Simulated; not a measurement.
# SiC (F-43m): P_C, q = −1, part 2 of 2

Wanted: the geometry of P_C at charge −1 in SiC (F-43m), and the states that it brings. We take a cell of 54 host atoms with 1 C taken out and 1 P put in.

Plane-wave PAW DFT, r2SCAN; relaxation and single points of a defect supercell at fixed charge in a uniform background.

So far: The starting structure; Relaxation, r2SCAN.

**3. Single point**

Level of this step: plane-wave PAW DFT, r2SCAN; single point of a charged defect supercell on the structure relaxed with r2SCAN; PAW set soft_1.

This run also reports how far each state near the gap is spread, and the spin density at the nuclei.

qm1_M2.point/input.yaml reads:

```yaml
crystal:
  checkpoint: "../qm1_M2.relax.run"
  host: checkpoint
total_charge: -1
basis:
  ecutwfc: 500
  xc_grid: 2
hamiltonian:
  xc: r2scan
  pseudopotentials: { kind: paw, paw: { folder: soft_1 } }
kpoints:
  mp_grid: { grid: [2, 2, 2], shift: [0.5, 0.5, 0.5] }
magnetization:
  spin_polarized: true
  initial_magnetization: 2
  spin_locking: { lock_magnetization: hard }
scf:
  occupations: { method: fixed }
  max_iter: 60
output:
  forces: true
  eigenvalues: true
  charged_corrections:
    epsilon: 7.06
    static_epsilon: 10.43
    defect_position: [0.416667, 0.416667, 0.416667]
  eigenstates: { localisation: true }
  populations: true
  efg: {}
  band_densities: [{ bands: [v1, v1] }, { bands: [c1, c1] }]
  write_density: true
  write_potential: true
  volumetric_format: npy
checkpoint:
  read: "../qm1_M2.relax.run"
  write: "../qm1_M2.point.run"
  compress: false
  write_wavefunctions: false
  write_every: 100000
```

Started as:

```sh
$ dft run input.yaml --threads 4 --pin off --max-ram 7536MiB --backend cpu --events-out ev --progress --plain --runs-dir out
```

Numbers of over 12 decimals in the logs are rounded to 6 here.

Log:

```text
[...]
crystal.checkpoint: the structure is that of <dir>, a `relax` run, at its step 12: its result, under r2scan at a charge of -1 e; 54 atoms read, 0 with a starting moment; crystal.structure_sha256 for this input is
[...]
Crystal: 54 atoms, lattice volume = 558.142 Å³
Basis set: ecut = 500 eV, 14163 PW (Γ), exchange–correlation on 144×144×144 points (8 copies of the dense FFT grid, shifted against one another)
Bands: 164, of which v1, the nominal top of the filled ones, is band 109 counted from 1 (108 counted from 0)
Symmetry: 1 space group operations
[...]
k-points: 4 of 8 (time reversal used)
[...]
Stability of the state it starts from, as read at its close in the collinear treatment: not read, because the mixer in use, unlike msr1, does not test its closes by its own steps (another_mixer); its run was given moments
Starting moments: Σ|m| = 2 μB on 54 of 54 sites; this step starts from the density that it was given
[...]
SCF iter   1: F=—  HF=-24558.026560 eV  |F-HF|=—  |Δ(HF+E_count)|=         —  Δρ=2.44e-7 (↑2.44e-7 ↓2.30e-7)  dr2=8.82e-10  dr2_τ=3.21e-12  dr2_m=1.18e-11  M=2.000 μB ∫|m|=2.040 μB  β_m=1.20  ethr=1.30e-12  ⟨swp⟩=3.5  Hψ=3069  notcnv=0
[...]
SCF iter   2: F=-24558.026560 eV  HF=-24558.026560 eV  |F-HF|=2.07e-10  |Δ(HF+E_count)|=  2.62e-10  Δρ=1.90e-7 (↑1.90e-7 ↓1.78e-7)  dr2=5.91e-10  dr2_τ=1.85e-12  dr2_m=2.74e-12  M=2.000 μB ∫|m|=2.040 μB  ethr=1.00e-12  ⟨swp⟩=6.5  Hψ=5456  notcnv=0
SCF 1 converged in 2 iterations: F = -24558.026560 eV  dr2 = 5.91e-10
[...]
this state was not tested for a lower state beside it, because the mixer in use, unlike msr1, does not test its closes by its own steps (another_mixer; see scf.mixing.algorithm and scf.lower_state_search)
SCF converged after 2 iterations
Magnetization: 2.0000 μB (110.0000 up, 108.0000 down)
Absolute magnetization: 2.0419 μB (∫|ρ↑−ρ↓|, with the PAW one-centre terms)
[...]
Per-site moments (μB) at R_I (Å): [(0.00692421, 0.777828), (0.00648664, 0.778438), (0.00931348, 0.768039), [... 51 left out ...]
Free energy (F): -24558.026560 eV
[...]
Internal energy: -24558.026560 eV  (E = F + TS)
E sigma→0 (E₀):  -24558.026560 eV
Fermi energy:    12.102420 (↑ 12.509208, ↓ 9.485177) eV
[...]
--- Forces (eV/Å), atoms counted from 1 ---
  atom   1  Si     0.00991174    -0.00122968    -0.00294104
  atom   2  C      0.00056012     0.00092240    -0.00078363
  [... 21 atoms left out ...]
  atom  24  C     -0.00173783     0.00027675    -0.00101290
  [... 2 atoms left out ...]
  atom  27  Si     0.00436415     0.00110659     0.00129818
  atom  28  P     -0.00842672    -0.00253179    -0.00071704
  atom  29  Si     0.00996461     0.01211299    -0.01014190
  [... 2 atoms left out ...]
  atom  32  C     -0.00092285     0.00018233     0.00020429
  atom  33  Si     0.00561498    -0.00909544     0.01194473
  [... 6 atoms left out ...]
  atom  40  C      0.00108370    -0.00118555     0.00379330
  [... 3 atoms left out ...]
  atom  44  C     -0.00004099     0.00479987    -0.00066570
  atom  45  Si     0.01067015    -0.00306620    -0.00375246
  atom  46  C     -0.00239127    -0.00147309    -0.00006352
  [... 8 atoms left out ...]
  max |Σ_I F_I| component: 4.77e-3 eV/Å
--- PAW observables at the nuclei: V_zz in 10²¹ V/m², potentials from the cell's mean, atoms counted from 1 ---
  [... 46 lines on atoms farther from the defect left out ...]
  atom  24  C  V_zz =    -0.510922   η = 0.7954   by run symmetry: allowed
            electrostatic potential = -418.786091 V   contact ρ = 865.601650 e/Å³   contact ρ_s (e/Å³): all electrons +0.159387, valence +0.148535
  [... 4 lines on atoms farther from the defect left out ...]
  atom  27  Si V_zz =    +2.393578   η = 0.0136   by run symmetry: allowed
[...]
atom  28  P  V_zz =    -0.676859   η = 0.1748   by run symmetry: allowed
[...]
atom  29  Si V_zz =    +2.179533   η = 0.1050   by run symmetry: allowed
[...]
atom  32  C  V_zz =    -0.511824   η = 0.7969   by run symmetry: allowed
[...]
atom  33  Si V_zz =    +2.186052   η = 0.1065   by run symmetry: allowed
[...]
atom  40  C  V_zz =    -0.534861   η = 0.8313   by run symmetry: allowed
[...]
atom  44  C  V_zz =    -0.535144   η = 0.8278   by run symmetry: allowed
[...]
atom  45  Si V_zz =    +2.265015   η = 0.1102   by run symmetry: allowed
[...]
atom  46  C  V_zz =    -0.492398   η = 0.9299   by run symmetry: allowed
[...]
--- Charged-cell corrections in eV (Makov–Payne, q = -1.000 e, ε = 7.060 of the electrons, 10.430 with the ions) ---
[...]
E_corr1          = +0.357746  (monopole, q²α_M/2εL)
  F Makov-Payne    = n/a  (the rows are of the electrons' constant alone; dft place-levels tells what screens the charge)
[...]
--- Band table (eV; the first three rows and the last of 8) ---
[...]
[... further k-points left out ...]
--- Löwdin populations: 54 sites ---
  site symbol       q [e]    m [muB]
     0     Si      2.9721     0.0350
     1      C      4.9918     0.0182
  [... 21 atoms left out ...]
    23      C      4.9870     0.0089
  [... 2 atoms left out ...]
    26     Si      3.1326     0.1369
    27      P      5.0990     0.0484
    28     Si      3.1051     0.0451
  [... 2 atoms left out ...]
    31      C      4.9872     0.0092
    32     Si      3.1052     0.0455
  [... 6 atoms left out ...]
    39      C      4.9885     0.0119
  [... 3 atoms left out ...]
    43      C      4.9882     0.0112
    44     Si      3.1072     0.0524
    45      C      4.9916     0.0243
  [... 8 atoms left out ...]
  spilling = 0.011623 (of n_electrons = 218.000000)
--- Band densities, each state counted as filled ---
  window                                       electrons  max residual (eV)  cut levels
  bands: [v1, v1]                    1.000000 + 1.000000             5.1e-6           0
  bands: [c1, c1]                    1.000000 + 1.000000             4.5e-6           0
```

Wall time 25 s (4 threads of Intel Xeon 6975P-C (Granite Rapids), shared host); peak memory 2.8 GiB.

States next to the filling edge at the first k-point, on the run's own zero (eigenstates.tsv). The participation number counts the atoms that a state is spread over, of 54; bands count from 0.

```tsv
spin	band	energy (eV)	occupation	participation	largest share on	share
down	102	8.716	1.00	33.9	C18	0.07
down	103	8.909	1.00	21.2	P28	0.13
down	104	8.961	1.00	34.1	P28	0.07
down	105	8.969	1.00	33.7	P28	0.07
down	106	9.478	1.00	34.5	P28	0.07
down	107	9.485	1.00	33.8	P28	0.07
down	108	12.212	0.00	45.9	Si27	0.05
down	109	12.363	0.00	49.0	Si45	0.03
down	110	12.369	0.00	49.1	Si19	0.03
down	111	13.052	0.00	49.7	Si35	0.03
down	112	13.061	0.00	46.3	P28	0.04
up	104	8.937	1.00	34.2	P28	0.07
up	105	8.941	1.00	33.7	P28	0.07
up	106	9.453	1.00	34.6	P28	0.07
up	107	9.455	1.00	34.0	P28	0.07
up	108	11.680	1.00	31.7	Si27	0.10
up	109	12.171	1.00	48.0	Si45	0.04
up	110	12.219	0.00	48.7	Si19	0.04
up	111	12.750	0.00	45.7	Si27	0.04
up	112	12.905	0.00	43.5	P28	0.05
up	113	12.941	0.00	44.2	P28	0.05
up	114	13.153	0.00	38.2	Si27	0.05
```

Under r2SCAN at the first k-point of a 2×2×2 shifted mesh, the highest filled state is spin up, spread over 48 of 54 atoms, and the lowest empty one, 0.04 eV above it, is spin down, spread over 46 of 54 atoms.

Löwdin populations of the atoms near the centre, and their excess over far atoms of the same element, which can also hold differences between inequivalent host sites (the log counts sites from 0):

```tsv
atom	distance from the centre (Å)	electrons	excess
P28	0.05	5.099	-
Si29	2.11	3.105	0.135
Si33	2.12	3.105	0.135
Si45	2.12	3.107	0.137
Si27	2.22	3.133	0.162
C40	3.11	4.989	0.002
C24	3.11	4.987	0.001
C44	3.11	4.988	0.002
```

The atoms' spheres hold 0.42 of the 2 μB, none over 0.03 μB.

Isotropic hyperfine couplings from the contact spin densities (Fermi contact term with core polarisation, no dipolar part), the largest:

```tsv
atom	isotope	distance from the centre (Å)	contact spin density (e/Å³)	A (MHz)
P28	31P	0.05	0.913	122.5
C10	13C	3.13	0.365	30.4
C22	13C	3.12	0.327	27.2
C26	13C	3.12	0.324	27.0
C20	13C	5.33	0.280	23.3
C46	13C	3.11	0.278	23.2
C2	13C	5.33	0.269	22.4
C38	13C	4.35	0.261	21.7
C34	13C	3.12	0.235	19.6
C30	13C	3.12	0.232	19.3
```

Spin density in the ac plane at fractional y = 0.417, through the centre, with atoms of C and P within 0.45 Å of it.

Values in units of 1e-2 e/Å³, 13 rows by 16 columns, each cell a mean:
```
 0.9  0.3  0.0  0.3  0.6  0.6  0.3  0.0  0.1  0.6  0.8  0.3  0.0  0.0  0.2  0.7
 0.2  0.1  0.1  0.1  0.1  0.3  0.3  0.0  0.0  0.1  0.1  0.0  0.1  0.1  0.1  0.1
 0.1  0.3  0.1  0.1  0.1  0.4  1.0  0.3  0.0  0.1  0.1  0.2  0.2  0.1  0.1  0.0
 0.0  0.2  0.3  0.1  0.2  0.1  0.3  0.0  0.0  0.2  0.1  0.1  0.2  0.0  0.0  0.1
 0.6  0.1  0.1  0.2  0.5  0.4  0.2  0.1  0.1  0.4  0.6  0.2  0.1  0.1  0.2  0.8
 0.8  0.2  0.1  0.1  0.2  0.3  0.2  0.2  0.2  0.2  0.4  0.2  0.0  0.1  0.1  0.5
 0.2  0.0  0.0  0.1  0.2  0.5  0.3  0.4  0.3  0.1  0.1  0.0  0.1  0.0  0.0  0.0
 0.7  1.2  1.1  0.4  0.2  0.6  0.4  0.3  0.3  0.3  0.3  0.4  0.9  0.6  0.1  0.3
 0.5  0.5  0.5  0.5  0.6  0.4  0.5  0.5  0.2  0.2  0.4  0.2  0.4  0.4  0.2  0.5
 0.4  0.0  0.1  0.1  0.3  0.6  0.2  0.1  0.1  0.1  0.4  0.2  0.0  0.1  0.1  0.5
 0.5  0.1  0.1  0.5  0.0  0.5  0.9  0.1  0.1  0.1  0.2  0.3  0.0  0.1  0.1  0.1
 0.1  0.7  0.2  0.0 -0.1  0.4  1.5  0.1  0.0  0.2  0.1  0.3  0.3  0.0  0.1  0.0
 0.8  0.2  0.4  0.5  0.5  0.5  0.8  0.1  0.3  0.8  0.6  0.1  0.0  0.1  0.3  0.9
```
Columns run along a (9.2 Å), rows up along c (9.2 Å). Atoms in or near the plane, at fractional coordinates: C at (0.08, 0.08), C at (0.08, 0.42), C at (0.08, 0.75), C at (0.42, 0.08), P at (0.41, 0.41), C at (0.42, 0.75), C at (0.75, 0.08), C at (0.75, 0.42), C at (0.75, 0.75).

Electrostatic potential energy in the ac plane at fractional y = 0.417, through the centre, with atoms of C and P within 0.45 Å of it. With pseudopotentials it is smooth inside the atoms' cores, unlike the true potential.

Ten even steps from '0' (-44 eV) to '9' (13 eV), each cell a mean:
```
47999974358999863468999853
57899987558999986468999975
78999999888999998788999998
77899999877899999878999999
52379999841489999732699999
50028888840048999720169999
74116866773037877851048877
67667864578668854677568744
47999985568999863468999853
57899998778999986568999975
78999999888999998778999998
77899999756799999878999999
52379998521369999732599999
50038999621137999830069999
73027888841115888861048877
67657877875235886677568755
47899865688778885468999853
57899975579999997557999975
78999998789999999878999998
87899999888999999878999999
52379999853589999743699999
60028999840048999720169999
83016877772027877851048877
68657864577557854677468744
```
Columns run along a (9.2 Å; values clipped at the 3rd and 97th percentile), rows up along c (9.2 Å). Atoms in or near the plane, at fractional coordinates: C at (0.08, 0.08), C at (0.08, 0.42), C at (0.08, 0.75), C at (0.42, 0.08), P at (0.41, 0.41), C at (0.42, 0.75), C at (0.75, 0.08), C at (0.75, 0.42), C at (0.75, 0.75).

Valence density in the ac plane at fractional y = 0.417, through the centre, with atoms of C and P within 0.45 Å of it. It is the smooth field of the valence electrons, not physical close to the nuclei.

Ten even steps from '_' (0.1 e/Å³) to '@' (1.7 e/Å³), each cell a mean:
```
..::::::::::........::::::::::........::::::::::....
......______............______..........______......
--::..________..::--::..________..----::________..::
++**--..______..--++++--..______..==++==::________::
##@@%%==..____..--##@@##--..____..++%%@@++::______::
**@@@@%%==::....--##@@@@##--..__..==%%@@@@++::....::
==%%@@@@**--....::++%%@@@@++::....--##@@@@%%==::..::
::==++**++--::....--==++++==--....::==++****==::....
..::::::::............::::::::........::::::::::....
......______....::::..________..........________....
--::..________..----::..________..::--::________..::
++++--..______..--====::..______..--++==::________::
##@@##==..____..--------::..____..==%%@@**::______::
##@@@@%%--..__..----__..--::..__..==%%@@@@**::....::
++%%@@@@**::....--==::..--==--....--**@@@@%%==::..::
--==****++--::..::--==----==--::..::--++****==--....
..::::::::::......::::::::::::::......::::::::::....
......____..............____..............______....
--::..________..::::..__________..::::::..______..::
++++--..______..--++==::________..--++==::________::
**@@%%==..____..--##@@**::..____..==%%%%++::______::
**@@@@%%==......--##@@@@##--..__..==%%@@@@++::....::
==%%@@@@##--....::**@@@@@@++::....--##@@@@%%==::..::
::==****++--::....--++####++--::..::==++##**==--....
```
Columns run along a (9.2 Å), rows up along c (9.2 Å). Atoms in or near the plane, at fractional coordinates: C at (0.08, 0.08), C at (0.08, 0.42), C at (0.08, 0.75), C at (0.42, 0.08), P at (0.41, 0.41), C at (0.42, 0.75), C at (0.75, 0.08), C at (0.75, 0.42), C at (0.75, 0.75).

From the caveats of place-levels on the r2SCAN run of this state at a 2×2×2 shifted mesh, each cut to its opening words:

- charge −1 (2 μB): it parts from the run at its places by a charge that spreads by about 2 Å along one vector (1.3 Å or more is wide), by its potential at epsilon 7.06, taken for [...]
- charge −1 (2 μB): its moments are held at its close (magnetization.spin_locking), by a field of 0.407 eV a Bohr magneton, and its energy and levels are of the state that this [...]
- charge −1 (2 μB): filled levels lie above empty ones at the fixed electron count
- charge −1 (2 μB): flagged: stability check not made

**4. Results**

```
charge                                                                 : −1
total moment                                                           : 2.00 μB, locked in the input
energy over the lowest state of this charge, uncorrected               : 0.79 eV
energy gained in the first finished relaxation of this state as set up : 5.78 eV, from the randomly displaced start
largest displacement from the ideal sites                              : 0.33 Å
neighbours of P28                                                      : Si 2.13, Si 2.13, Si 2.14, Si 2.17, C 3.08, C 3.08, C 3.09, C 3.11, C 3.11, C 3.11, C 3.11, C 3.12, C 3.12 Å
move of P28 off its site                                               : 0.04 Å
highest filled state at the first k-point                              : spin up, spread over 48 of 54 atoms
lowest empty state at the first k-point                                : 0.04 eV above it, spin down, spread over 46 of 54 atoms
```

**Reading.** At charge −1 the cell relaxes by 5.78 eV from its start (a figure that depends in part on that start) in its first finished relaxation; after the last one (r2SCAN) atoms stand up to 0.33 Å from the ideal sites; at the first k-point the highest filled state is spread over 48 of 54 atoms and the lowest empty one lies 0.04 eV above it. place-levels (r2SCAN) holds charge −1 at 0 μB (lowest) and 2 μB (0.79 eV over the lowest), and puts (0/−1) at 1.75 eV (with band filling) (no change of the lowest state) above the valence top, with a gap of 1.71 eV. Another run of this charge, with another spin or start, lies 0.79 eV lower under r2SCAN at a 2×2×2 shifted mesh, so this is not the ground state. The energy fell by 5.785 eV from the randomly displaced start; against the sites as typed, Si27 ends farthest off, by 0.33 Å, once the mean shift is taken out. Under r2SCAN the spin or a carrier reads as spread out; as far as it is, those hyperfine couplings shrink as the cell grows and aren't those of a centre alone. Limits: r2SCAN makes the gap too small and tends to spread out bound carriers.

[Logs are printed without paths, hosts, clocks, repeated set-up lines and the standing remarks that a program may print on its own settings, such as how far it seeks lower states.]

[Hosts, paths, dates, database ids (printed as entryN), source tags and the programs' standing remarks are cut or masked in the printed files.]

[A defect's name tells the site on which it was built; relaxed atoms can leave that site.]

[For some hosts the program warned that the k-mesh of the response run may be too coarse for force constants and the static dielectric constant; such warnings are not shown here.]
